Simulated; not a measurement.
# Polarisability and absorbance of two-dimensional BeVBr2O (model structure), part 2 of 2

Wanted: the polarisability per area and the absorbance of a BeVBr2O (model structure) sheet. The cell was made here by substitution or stacking, whether or not such a phase is known.

DFT, PBE+U, plane-wave PAW, default files, scalar-relativistic, independent-particle optical response without local fields.

So far: Set-up; Relaxation.

## Step 3: Ground state and bands

First the ground state: is it a metal or has it a gap?

This step: DFT, PBE+U, plane-wave PAW, default files, scalar-relativistic, ground state.

The cell differs from the one that the last finished run ended in (c 30.617 → 18.950 Å).

The input, input.yaml:

```yaml
crystal:
  lattice:
    - [4.4465857911, -0.0001812888, 0.0]
    - [0.0001341214, 3.2834713749, 0.0]
    - [0.0, 0.0, 18.95]
  atoms:
    - { symbol: Br, position: [8.2412e-06, 0.0001167273, 0.3958450822] }
    - { symbol: Br, position: [1.38948e-05, 0.0001167967, 0.6041549178] }
    - { symbol: V, position: [1.1068e-05, 0.500116762, 0.5], spin: 2.0 }
    - { symbol: O, position: [0.500011068, 0.500116762, 0.5] }
    - { symbol: Be, position: [0.500011068, 0.000116762, 0.5] }
magnetization:
  spin_polarized: true
kpoints:
  mp_grid: { grid: [6, 8, 1] }
  band_path:
    path:
      - [0.0, 0.0, 0.0]
      - [-0.5, 0.0, 0.0]
      - [-0.5, -0.5, 0.0]
      - [0.0, -0.5, 0.0]
      - [0.0, 0.0, 0.0]
      - [-0.5, -0.5, 0.0]
    npoints: 12
scf:
  occupations: { method: fermi_dirac, width: 0.05 }
  n_extra_bands: 9
hamiltonian:
  xc: pbe
  pseudopotentials: { kind: paw }
  hubbard: [{ species: V, l: d, u_eff: 3.25 }]
output:
  forces: true
  stress: true
  populations: true
  write_bands: true
```

Run with:

```
$ dft run input.yaml --threads 4 --pin off --max-ram 8192MiB --backend cpu --events-out ev --progress --plain --runs-dir out
```

Numbers of over 12 decimals in the logs are rounded to 6 here.

Output:

```text
Warning: the atoms were moved onto the symmetric positions of the space group found under crystal.symmetry.tolerance 1.0e-5 (fractional; no operation is sought that the atoms, as they stand in a round, miss by more than twice it, and no atom is moved by as much as it), and the run uses the moved positions. Before a round's move an operation carried an atom to 2.51e-5 Å from where it should land, the largest such dist [...]
[...]
Crystal: 5 atoms, lattice volume = 276.674 Å³
Basis set: ecut = 420 eV, 5443 PW (Γ), exchange–correlation on 60×48×256 points (8 copies of the dense FFT grid, shifted against one another)
Bands: 27, of which v1, the nominal top of the filled ones, is band 18 counted from 1 (17 counted from 0)
Symmetry: 8 space group operations
[...]
k-points: 20 of 48
[...]
Starting moments: Σ|m| = 2 μB on 1 of 5 sites
[...]
SCF iter   1: F=—  HF=-9140.685010 eV  |F-HF|=—  |Δ(HF+E_count)|=         —  Δρ=3.05e-2 (↑3.05e-2 ↓2.42e-2)  dr2=7.58e0  dr2_m=5.58e-1  M=3.000 μB ∫|m|=3.160 μB  β_m=1.00  ethr=3.10e-3  ⟨swp⟩=12.1  Hψ=7394  notcnv=0  defer=6
[...]
SCF iter  21: F=-9140.871023 eV  HF=-9140.871023 eV  |F-HF|=1.06e-9  |Δ(HF+E_count)|=   9.60e-9  Δρ=8.15e-7 (↑8.15e-7 ↓5.37e-7)  dr2=1.67e-9  dr2_m=7.20e-10  M=3.000 μB ∫|m|=3.108 μB  ethr=1.84e-10  ⟨swp⟩=3.0  Hψ=3598  notcnv=0
SCF 1 converged in 21 iterations: F = -9140.871023 eV  dr2 = 1.67e-9
[...]
NSCF: frozen V_eff on 61 k-points
SCF converged after 21 iterations
[...]
Magnetization: 3.0000 μB (19.0000 up, 16.0000 down)
Absolute magnetization: 3.1073 μB (∫|ρ↑−ρ↓|, with the PAW one-centre terms)
[...]
Per-site moments (μB) at R_I (Å): [(0.00853171, 1.059003), (0.00853171, 1.059003), (2.251337, 0.917108), (0.010310, 0.677216), (0.00614937, 0.677216)]
Free energy (F): -9140.871023 eV
[...]
Internal energy: -9140.871023 eV  (E = F + TS)
E sigma→0 (E₀):  -9140.871023 eV
Fermi energy:    -0.784615 eV
[...]
--- Forces (eV/Å), atoms counted from 1 ---
  atom   1  Br     0.00000000    -0.00000000    -0.00004551
  atom   2  Br     0.00000000     0.00000000     0.00004551
  atom   3  V      0.00000000     0.00000000     0.00000000
  atom   4  O     -0.00000000     0.00000000     0.00000000
  atom   5  Be     0.00000000     0.00000000     0.00000000
  max |Σ_I F_I| component: 1.24e-24 eV/Å
--- Stress (GPa, compression-positive) ---
        0.004263      -0.000000      -0.000000
       -0.000000      -0.003875      -0.000000
       -0.000000      -0.000000      -0.000202
  P = ⅓ Tr σ = 0.0001 GPa (0.001 kbar)
--- Band table (eV; the first three rows and the last of 40) ---
  k-point 0 ↑: bands = [... 14 lower, -3.6318, -3.3687, -3.0530, -2.4807, -2.1931, 0.5095, 1.4175, 1.6518, ... 5 higher]
  k-point 1 ↑: bands = [... 14 lower, -4.0232, -3.5529, -2.9950, -2.6673, -2.2636, 0.6724, 1.1718, 1.9044, ... 5 higher]
  k-point 2 ↑: bands = [... 14 lower, -4.5311, -3.9397, -2.8030, -2.5168, -2.4941, 0.9695, 1.1619, 2.4034, ... 5 higher]
  k-point 19 ↓: bands = [... 14 lower, -4.4032, -3.9075, 1.9667, 2.0929, 2.9837, 3.1105, 3.1853, 3.3461, ... 5 higher]
Occupation matrices written to <dir>
--- Löwdin populations: 5 sites ---
  site symbol       q [e]    m [muB]
     0     Br      7.3413     0.0081
     1     Br      7.3413     0.0081
     2      V     12.2415     2.9231
     3      O      7.1960     0.0127
     4     Be      0.4655     0.0002
  spilling = 0.011839 (of n_electrons = 35.000000)
```

Run time: 14 s. Hardware: 4 threads of Arm Neoverse V2, shared host; peak memory 0.92 GiB.

In the SCF lines HF is the Harris–Foulkes energy and dr2 the Hartree energy of the density residual, in eV; the loop may stop once dr2 is under the threshold and the program's other checks hold. Hψ counts applications of the Hamiltonian.

Read-outs, printed or worked out from the files:

| Quantity | Value |
| --- | --- |
| free energy | -9140.8710 eV |
| Fermi energy | -0.7846 eV |
| gap by band count | 2.379 eV |
| magnetization | 3.000 μB |
| absolute magnetization | 3.107 μB |
| site moments | 0.008532, 0.008532, 2.251, 0.01031, 0.006149 μB |
| electrons | 35 |
| symmetry operations | 8 |
| gap on the k-mesh | 2.379 eV |
| gap on the path | 2.379 eV |

There is a gap, 2.38 eV on the path, so no carriers' term is needed.

Both spins together. The electronic bands at the labelled points (eV, zero at the Fermi level; v1 is the highest filled band, c1 the lowest empty one):

| point | v4 | v3 | v2 | v1 | c1 | c2 | c3 | c4 |
| --- | --- | --- | --- | --- | --- | --- | --- | --- |
| Γ | -2.27 | -1.70 | -1.68 | -1.41 | 1.15 | 1.29 | 2.20 | 2.44 |
| halfway | -2.00 | -1.69 | -1.68 | -1.47 | 1.54 | 1.94 | 2.21 | 2.66 |
| X | -1.72 | -1.70 | -1.69 | -1.34 | 1.74 | 2.11 | 2.21 | 2.39 |
| halfway | -2.97 | -1.78 | -1.70 | -1.43 | 2.01 | 2.42 | 2.75 | 3.14 |
| S | -3.12 | -1.69 | -1.47 | -1.23 | 2.35 | 2.67 | 2.75 | 2.78 |
| halfway | -3.13 | -1.93 | -1.80 | -1.23 | 1.58 | 2.41 | 2.61 | 3.08 |
| Y | -2.78 | -2.59 | -1.68 | -1.24 | 1.22 | 1.91 | 2.49 | 2.93 |
| halfway | -3.09 | -2.02 | -1.73 | -1.71 | 1.75 | 1.91 | 1.95 | 2.22 |
| Γ | -2.27 | -1.70 | -1.68 | -1.41 | 1.15 | 1.29 | 2.20 | 2.44 |
| halfway | -2.88 | -2.03 | -1.72 | -1.67 | 1.98 | 2.07 | 2.50 | 2.61 |
| S | -3.12 | -1.69 | -1.47 | -1.23 | 2.35 | 2.67 | 2.75 | 2.78 |

## Step 4: Spectrum

With the density converged, the vertical transitions are summed over the zone.

This step: DFT, PBE+U, plane-wave PAW, default files, scalar-relativistic, independent-particle optical response without local fields.

input.yaml, the sections that differ from step 3:

```yaml
kpoints:
  mp_grid: { grid: [6, 8, 1] }
scf:
  occupations: { method: gaussian, width: 0.02 }
output:
  optics:
    e_range: [0, 12]
    de: 0.05
    sigma: 0.05
    nscf_kmesh: { grid: [8, 12, 1] }
    bands: { spectra_wanted_up_to: 12 }
# crystal, magnetization, hamiltonian: as in step 3
```

Output:

```text
[...]
Crystal: 5 atoms, lattice volume = 276.674 Å³
Basis set: ecut = 420 eV, 5443 PW (Γ)
Bands: 24, of which v1, the nominal top of the filled ones, is band 18 counted from 1 (17 counted from 0)
Symmetry: 8 space group operations
[...]
k-points: 20 of 48
[...]
Starting moments: Σ|m| = 2 μB on 1 of 5 sites
[...]
SCF iter   1: F=—  HF=-9140.679135 eV  |F-HF|=—  |Δ(HF+E_count)|=         —  Δρ=3.06e-2 (↑3.06e-2 ↓2.42e-2)  dr2=7.53e0  dr2_m=5.64e-1  M=3.000 μB ∫|m|=3.163 μB  β_m=1.00  ethr=3.10e-3  ⟨swp⟩=11.5  Hψ=6405  notcnv=0
[...]
SCF iter  16: F=-9140.871735 eV  HF=-9140.871735 eV  |F-HF|=1.64e-11  |Δ(HF+E_count)|=  7.64e-11  Δρ=2.21e-8 (↑2.21e-8 ↓2.19e-8)  dr2=1.40e-12  dr2_m=8.81e-13  M=3.000 μB ∫|m|=3.108 μB  ethr=1.00e-12  ⟨swp⟩=10.8  Hψ=4609  notcnv=0
SCF 1 converged in 16 iterations: F = -9140.871735 eV  dr2 = 1.40e-12
[...]
output.optics: what the bands over the 58 summed would add to eps1, eps2 and the energy-loss function is held between a lower and an upper bound (9 Lanczos steps). eps1, eps2 and their loss function (loss_summed_bands) are given on every row as the summed bands alone make them. Along an axis, on a row where the two bounds hold the loss function to about 1 % of the greater of itself and 0.5 % of |1/eps|, its cell (loss_completed) is given, with the completed eps1 and eps2 that it is formed of (a cell that is left empty reads nan in the table and null in the record). The two bounds hold it so along every axis on all 241 rows up to 12.000 eV. [rest of the remark cut]
SCF converged after 16 iterations
Magnetization: 3.0000 μB (19.0000 up, 16.0000 down)
Absolute magnetization: 3.1073 μB (∫|ρ↑−ρ↓|, with the PAW one-centre terms)
[...]
Per-site moments (μB) at R_I (Å): [(0.00852327, 1.059003), (0.00852327, 1.059003), (2.251374, 0.917108), (0.010326, 0.677216), (0.00615317, 0.677216)]
Free energy (F): -9140.871735 eV
[...]
Internal energy: -9140.871735 eV  (E = F + TS)
E sigma→0 (E₀):  -9140.871735 eV
Fermi energy:    -0.821758 eV
[...]
--- Band table (eV; the first three rows and the last of 40) ---
  k-point 0 ↑: bands = [... 14 lower, -3.6320, -3.3689, -3.0533, -2.4808, -2.1932, 0.5105, 1.4173, 1.6518, ... 2 higher]
  k-point 1 ↑: bands = [... 14 lower, -4.0233, -3.5529, -2.9952, -2.6674, -2.2637, 0.6736, 1.1715, 1.9043, ... 2 higher]
  k-point 2 ↑: bands = [... 14 lower, -4.5312, -3.9397, -2.8032, -2.5170, -2.4942, 0.9709, 1.1616, 2.4032, ... 2 higher]
  k-point 19 ↓: bands = [... 14 lower, -4.4032, -3.9075, 1.9665, 2.0929, 2.9838, 3.1113, 3.1851, 3.3461, ... 2 higher]
Occupation matrices written to <dir>
```

Wall time 62 s (4 threads); peak memory 1.8 GiB.

This step gave:

* magnetization: 3 μB
* site moments: 0.008523, 0.008523, 2.251, 0.01033, 0.006153 μB
* static polarisability along x: 1.684 Å
* onset (0.5 % absorbance, or the direct gap if higher): 3.684 eV
* strongest absorbance peak: 7.364 eV
* peak absorbance: 13.78 %
* least direct gap on the mesh: 2.704 eV
* bands summed: 58
* spectra valid up to: 16.17 eV
* program's estimate of the k-sum error in Im epsilon: 0.17 %
* electrons in the f-sum: 21.77

The absorbance of the free sheet has structure finer than the step of the table below, so its rows give means over 0.25 eV, whole bins alone (the curve runs from 0 to 12 eV). Peaks (eV: height): E ∥ x 5.350: 7.87, 6.500: 11.1, 7.350: 13.7, 9.150: 11.2, 10.550: 10.8, 11.150: 11.1, 11.700: 13.5; E ∥ y 4.750: 14.0, 6.000: 11.8, 7.150: 11.1, 8.550: 14.1, 9.050: 14.6, 9.800: 21.8, 10.550: 16.8.

The absorbance of the free sheet by photon energy; means over each step:

| photon energy (eV) | E ∥ x (%) | E ∥ y (%) |
| --- | --- | --- |
| 2.50 | 0 | 0 |
| 2.75 | 0 | 0.0217 |
| 3.00 | 6.8e-4 | 0.173 |
| 3.25 | 0.00639 | 0.482 |
| 3.50 | 0.0694 | 1.18 |
| 3.75 | 0.620 | 1.70 |
| 4.00 | 0.594 | 1.89 |
| 4.25 | 2.18 | 2.79 |
| 4.50 | 4.15 | 3.46 |
| 4.75 | 4.85 | 9.27 |
| 5.00 | 4.37 | 4.55 |
| 5.25 | 5.94 | 4.33 |
| 5.50 | 6.51 | 4.06 |
| 5.75 | 7.55 | 8.53 |
| 6.00 | 8.38 | 10.7 |
| 6.25 | 8.90 | 8.75 |
| 6.50 | 10.1 | 7.98 |
| 6.75 | 10.0 | 7.86 |
| 7.00 | 10.3 | 8.49 |
| 7.25 | 12.6 | 9.95 |
| 7.50 | 11.4 | 9.20 |
| 7.75 | 9.99 | 9.29 |
| 8.00 | 9.70 | 9.24 |
| 8.25 | 9.70 | 11.6 |
| 8.50 | 6.11 | 13.0 |
| 8.75 | 6.01 | 10.9 |
| 9.00 | 9.56 | 12.8 |
| 9.25 | 10.1 | 11.3 |
| 9.50 | 8.76 | 14.3 |
| 9.75 | 8.57 | 20.6 |
| 10.00 | 8.31 | 17.3 |
| 10.25 | 8.03 | 14.2 |
| 10.50 | 10.1 | 15.6 |
| 10.75 | 8.69 | 12.4 |
| 11.00 | 8.91 | 12.4 |
| 11.25 | 9.77 | 13.4 |
| 11.50 | 11.4 | 11.9 |
| 11.75 | 12.3 | 11.9 |

The Im polarisability per area has structure finer than the step of the table below, so its rows give means over 0.25 eV, whole bins alone (the curve runs from 0 to 12 eV). Peaks (eV: height): E ∥ x 4.650: 1.99, 5.350: 2.52, 6.500: 3.03, 7.350: 3.42, 9.150: 2.18, 10.550: 1.81, 11.700: 2.11; E ∥ y 4.750: 5.40, 6.000: 3.51, 7.150: 2.76, 8.550: 3.04, 9.050: 2.98, 9.800: 4.55.

Table of Im polarisability per area by photon energy; means over each step:

| photon energy (eV) | E ∥ x (Å) | E ∥ y (Å) |
| --- | --- | --- |
| 2.50 | 0 | 0 |
| 2.75 | 4.6e-6 | 0.0120 |
| 3.00 | 3.5e-4 | 0.0903 |
| 3.25 | 0.00305 | 0.232 |
| 3.50 | 0.0306 | 0.534 |
| 3.75 | 0.261 | 0.725 |
| 4.00 | 0.233 | 0.756 |
| 4.25 | 0.821 | 1.06 |
| 4.50 | 1.51 | 1.25 |
| 4.75 | 1.69 | 3.45 |
| 5.00 | 1.44 | 1.50 |
| 5.25 | 1.89 | 1.36 |
| 5.50 | 2.00 | 1.21 |
| 5.75 | 2.24 | 2.56 |
| 6.00 | 2.40 | 3.16 |
| 6.25 | 2.46 | 2.42 |
| 6.50 | 2.74 | 2.10 |
| 6.75 | 2.60 | 1.99 |
| 7.00 | 2.58 | 2.09 |
| 7.25 | 3.15 | 2.41 |
| 7.50 | 2.72 | 2.13 |
| 7.75 | 2.26 | 2.08 |
| 8.00 | 2.11 | 2.01 |
| 8.25 | 2.05 | 2.51 |
| 8.50 | 1.21 | 2.79 |
| 8.75 | 1.15 | 2.21 |
| 9.00 | 1.85 | 2.59 |
| 9.25 | 1.91 | 2.18 |
| 9.50 | 1.59 | 2.81 |
| 9.75 | 1.52 | 4.26 |
| 10.00 | 1.43 | 3.37 |
| 10.25 | 1.34 | 2.56 |
| 10.50 | 1.69 | 2.80 |
| 10.75 | 1.40 | 2.09 |
| 11.00 | 1.40 | 2.04 |
| 11.25 | 1.52 | 2.17 |
| 11.50 | 1.76 | 1.86 |
| 11.75 | 1.89 | 1.81 |

The Re polarisability per area by photon energy:

| photon energy (eV) | E ∥ x (Å) | E ∥ y (Å) |
| --- | --- | --- |
| 0.0 | 1.68 | 1.91 |
| 0.5 | 1.69 | 1.92 |
| 1.0 | 1.72 | 1.95 |
| 1.5 | 1.76 | 2.01 |
| 2.0 | 1.84 | 2.11 |
| 2.5 | 1.94 | 2.27 |
| 3.0 | 2.11 | 2.58 |
| 3.5 | 2.46 | 2.74 |
| 4.0 | 2.97 | 2.79 |
| 4.5 | 3.08 | 3.36 |
| 5.0 | 2.46 | 1.65 |
| 5.5 | 2.00 | 2.61 |
| 6.0 | 1.93 | 1.93 |
| 6.5 | 1.26 | 1.10 |
| 7.0 | 1.43 | 1.58 |
| 7.5 | -0.231 | 1.34 |
| 8.0 | 0.0564 | 1.24 |
| 8.5 | -0.414 | 0.982 |
| 9.0 | 0.775 | 1.18 |
| 9.5 | 0.232 | 1.69 |
| 10.0 | 0.149 | -1.48 |
| 10.5 | 0.286 | -0.623 |
| 11.0 | 0.381 | -0.727 |
| 11.5 | 0.218 | -1.12 |
| 12.0 | -0.339 | -1.31 |

## Step 5: What came out

```yaml
gap_on_the_path: 2.38 eV
static_polarisability_along_x: 1.68 Å
onset_0p5_absorbance_or_the_direct_gap_if_higher: 3.68 eV
strongest_absorbance_peak: 7.36 eV
peak_absorbance: 13.8 %
```

What this shows: At this level (PBE+U, independent particles) the BeVBr2O sheet has a static in-plane polarisability of 1.68 Å and absorbs 0.0 % of green light at normal incidence (E ∥ x). The absorbance passes 0.5 % only at 3.68 eV, 0.98 eV above the least direct gap: the lowest transitions are weak or forbidden for this polarisation, or few states take part. In the base run the highest peak of the absorbance is 13.8 % of normally incident light, at 7.36 eV (E ∥ x, up to 12 eV). Excitons and phonon-assisted transitions are missing, and so are local fields. In the base run ε includes the program's bounded estimate of what the bands above those summed add. The magnetic state comes from one start and need not be the lowest. In the base run the cell is 18.9 Å high, and the in-plane polarisability is (ε − 1) times that height over 4π; a run in another cell uses its own height.

[Logs are printed without paths, hosts, clocks, repeated set-up lines and the standing remarks that a program may print on its own settings, such as how far it seeks lower states.]

[Hosts, paths, dates, database ids (printed as entryN), source tags and the programs' standing remarks are cut or masked in the printed files.]
